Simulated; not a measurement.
# The vacancy V_N in Si3N4 (P6_3/m) at charge 0, part 3 of 3

How does the lattice of Si3N4 (P6_3/m) respond to V_N at charge 0, and which states lie at the filling edge? The model is a cell of 42 host atoms with 1 N taken out.

Plane-wave PAW DFT, PBEsol and HSE06; relaxation and single points of a defect supercell.

So far. Step 4 (Single point): Under PBEsol at one point at (¼, ¼, ¼), the highest filled state is spin up, spread over 7 of 41 atoms, and the lowest empty one, 0.77 eV above it, is spin down, spread over 7 of 41 atoms. Step 6 (Single point on the relaxed structure, HSE06): Under HSE06 at the zone centre alone, the highest filled state is spin up, spread over 7 of 41 atoms, and the lowest empty one, 1.98 eV above it, is spin down, spread over 6 of 41 atoms.

## (7) Single point on the relaxed structure

Level of this step: plane-wave PAW DFT, HSE06; single point of a supercell; PAW set soft_1.

Exact exchange opens the gap and lessens the self-interaction that spreads bound carriers; this run is a single point, since a relaxation would cost many times more.

The sampling is now one point at (¼, ¼, ¼).

File q0_M1.hybq/input.yaml:

```yaml
crystal:
  checkpoint: "../q0_M1.relax.run"
  host: checkpoint
basis:
  ecutwfc: 420
  xc_grid: 2
hamiltonian:
  xc: hse06
  pseudopotentials: { kind: paw, paw: { folder: soft_1 } }
kpoints:
  mp_grid: { grid: [1, 1, 1], shift: [0.25, 0.25, 0.25] }
magnetization:
  spin_polarized: true
  initial_magnetization: 1
  spin_locking: { lock_magnetization: hard }
scf:
  occupations: { method: fixed }
  max_iter: 100
output:
  forces: true
  charged_corrections:
    epsilon: [4.29, 4.29, 4.37]
    static_epsilon: [8.29, 8.29, 8.25]
    defect_position: [0.669991, 0.699607, 0.416667]
  eigenvalues: true
checkpoint:
  read: "../q0_M1.relax.run"
  write: "../q0_M1.hybq.run"
  compress: false
  write_wavefunctions: false
  write_every: 100000
```

The run is started by

```
$ dft run input.yaml --threads 8 --pin off --max-ram 18841MiB --backend cpu --events-out ev --progress --plain --runs-dir out
```

Numbers of over 12 decimals in the logs are rounded to 6 here.

Output:

```text
[...]
Warning: kpoints.mp_grid.shift: disabling space-group detection — at a shift other than 0 and half a step a hybrid functional's run that is held to the crystal's symmetry can end above its lowest state, and by default nothing tells of it, so the full k-mesh [...]
[...]
Crystal: 41 atoms, lattice volume = 439.543 Å³
Basis set: ecut = 420 eV, 8663 PW (Γ), exchange–correlation on 108×108×120 points (8 copies of the dense FFT grid, shifted against one another)
Bands: 135, of which v1, the nominal top of the filled ones, is band 94 counted from 1 (93 counted from 0)
Symmetry: 1 space group operations
k-points: 1
[...]
SCF iter   5: F=-20316.500621 eV  HF=-20316.500637 eV  |F-HF|=1.68e-5  |Δ(HF+E_count)|=   4.51e-5  Δρ=4.02e-5 (↑4.01e-5 ↓4.02e-5)  dr2=3.06e-5  dr2_m=1.06e-6  M=1.000 μB ∫|m|=1.068 μB  ethr=2.44e-7  ⟨swp⟩=4.0  Hψ=709  notcnv=0
[...]
Fermi energy:    8.713331 (↑ 8.713331, ↓ 6.685130) eV
[...]
--- Forces (eV/Å), atoms counted from 1 ---
  atom   1  Si    -0.08401780    -0.02761634     0.00490304
  atom   2  Si    -0.00673375    -0.03923466     0.00308743
  [... 2 atoms left out ...]
  atom   5  Si    -0.08840983     0.08881291    -0.31781064
  [... 1 atom left out ...]
  atom   7  N     -0.01793375    -0.01686483     0.02074828
  [... 3 atoms left out ...]
  atom  11  N      0.00883566     0.01433132     0.00028063
  [... 2 atoms left out ...]
  atom  14  N      0.01555312     0.07978402     0.04786132
  [... 2 atoms left out ...]
  atom  17  Si     0.23601815    -0.06186443    -0.01047997
  [... 1 atom left out ...]
  atom  19  Si    -0.20148099     0.14905895     0.37855277
  [... 2 atoms left out ...]
  atom  22  N     -0.04723138     0.00795634    -0.03527157
  atom  23  N     -0.03378097    -0.00207474     0.02853457
  [... 3 atoms left out ...]
  atom  27  N      0.01357922     0.02106862    -0.01902426
  [... 10 atoms left out ...]
  atom  38  N     -0.01199654     0.03942022    -0.03372517
  [... 3 atoms left out ...]
  max |Σ_I F_I| component: 6.81e-6 eV/Å
--- Band table (eV) ---
[...]
[key lines of the parts left out:]
Magnetization: 1.0000 μB (94.0000 up, 93.0000 down)
Free energy (F): -20326.113596 eV
```

It took 59 s on 8 threads of Arm Neoverse V1, shared host; peak memory 1.4 GiB; 6.7 min of CPU time.

Under HSE06 at one point at (¼, ¼, ¼) the largest force component on this structure is 0.38 eV/Å, so it isn't at rest in these settings. Filled and empty levels lie 1.94 eV apart, against 0.77 eV under PBEsol at the same k-points.

The largest moments in the atoms' spheres: Si19 0.09, N21 0.05, N9 0.04, N27 0.03, Si17 0.03, N11 0.03 μB.

From the caveats of place-levels on the HSE06 run of this state at one point at (¼, ¼, ¼), each cut to its opening words:

- charge 0 (1 μB): its displacements don't fall off away from the defect: farther atoms stand 0.033 Å off the host's places
- charge 0 (1 μB): flagged: stability check not made

## (8) What came out

* charge: 0
* total moment: 1.00 μB, locked in the input
* energy gained in the first finished relaxation of this state as set up: 1.46 eV, from the randomly displaced start
* largest displacement from the ideal sites (PBEsol): 0.25 Å
* atoms nearest to the centre (PBEsol): Si 1.53, Si 1.66, Si 1.81, N 2.61, N 2.71, N 2.72, N 2.75 Å
* largest moment in an atom's sphere (PBEsol, zone centre alone): 0.08 μB on Si19, 1.8 Å from the centre
* highest filled state at the first k-point (PBEsol, one point at (¼, ¼, ¼)): spin up, spread over 7 of 41 atoms
* lowest empty state at the first k-point (PBEsol, one point at (¼, ¼, ¼)): 0.77 eV above it, spin down, spread over 7 of 41 atoms
* largest moment in an atom's sphere (PBEsol, one point at (¼, ¼, ¼)): 0.09 μB on Si19, 1.8 Å from the centre
* largest contact hyperfine coupling (PBEsol, one point at (¼, ¼, ¼)): -667 MHz (29Si, Si19)
* largest moment in an atom's sphere (PBEsol, 2×2×2 shifted mesh): 0.08 μB on Si19, 1.8 Å from the centre
* highest filled state at the first k-point (HSE06, zone centre alone): spin up, spread over 7 of 41 atoms
* lowest empty state at the first k-point (HSE06, zone centre alone): 1.98 eV above it, spin down, spread over 6 of 41 atoms
* largest moment in an atom's sphere (HSE06, zone centre alone): 0.09 μB on Si19, 1.8 Å from the centre
* largest moment in an atom's sphere (HSE06, one point at (¼, ¼, ¼)): 0.09 μB on Si19, 1.8 Å from the centre

What this shows: At charge 0 the cell relaxes by 1.46 eV from its start (a figure that depends in part on that start) in its first finished relaxation; after the last one (PBEsol) atoms stand up to 0.25 Å from the ideal sites; at the first k-point (PBEsol, one point at (¼, ¼, ¼)) the highest filled state is spread over 7 of 41 atoms and the lowest empty one lies 0.77 eV above it. place-levels (HSE06) holds charge 0 at 1 μB, and puts (+1/0) at 2.40 eV above the valence top, with a gap of 5.75 eV. The energy fell by 1.460 eV from the randomly displaced start; against the sites as typed, Si5 ends farthest off, by 0.25 Å, once the mean shift is taken out. Under PBEsol at the zone centre alone the largest force component on this structure is 0.35 eV/Å, so it isn't at rest in these settings. Under PBEsol at a 2×2×2 shifted mesh the largest force component on this structure is 0.14 eV/Å, so it isn't at rest in these settings. Under HSE06 at the zone centre alone the largest force component on this structure is 0.41 eV/Å, so it isn't at rest in these settings. Limits (PBEsol results): one k-point off the zone centre stands for the whole zone; the images are only 7.6 Å apart; PBEsol makes the gap too small and tends to spread out bound carriers.

[Logs are printed without paths, hosts, clocks, repeated set-up lines and the standing remarks that a program may print on its own settings, such as how far it seeks lower states.]

[Hosts, paths, dates, database ids (printed as entryN), source tags and the programs' standing remarks are cut or masked in the printed files.]

[A defect's name tells the site on which it was built; relaxed atoms can leave that site.]

[For some hosts the program warned that the k-mesh of the response run may be too coarse for force constants and the static dielectric constant; such warnings are not shown here.]
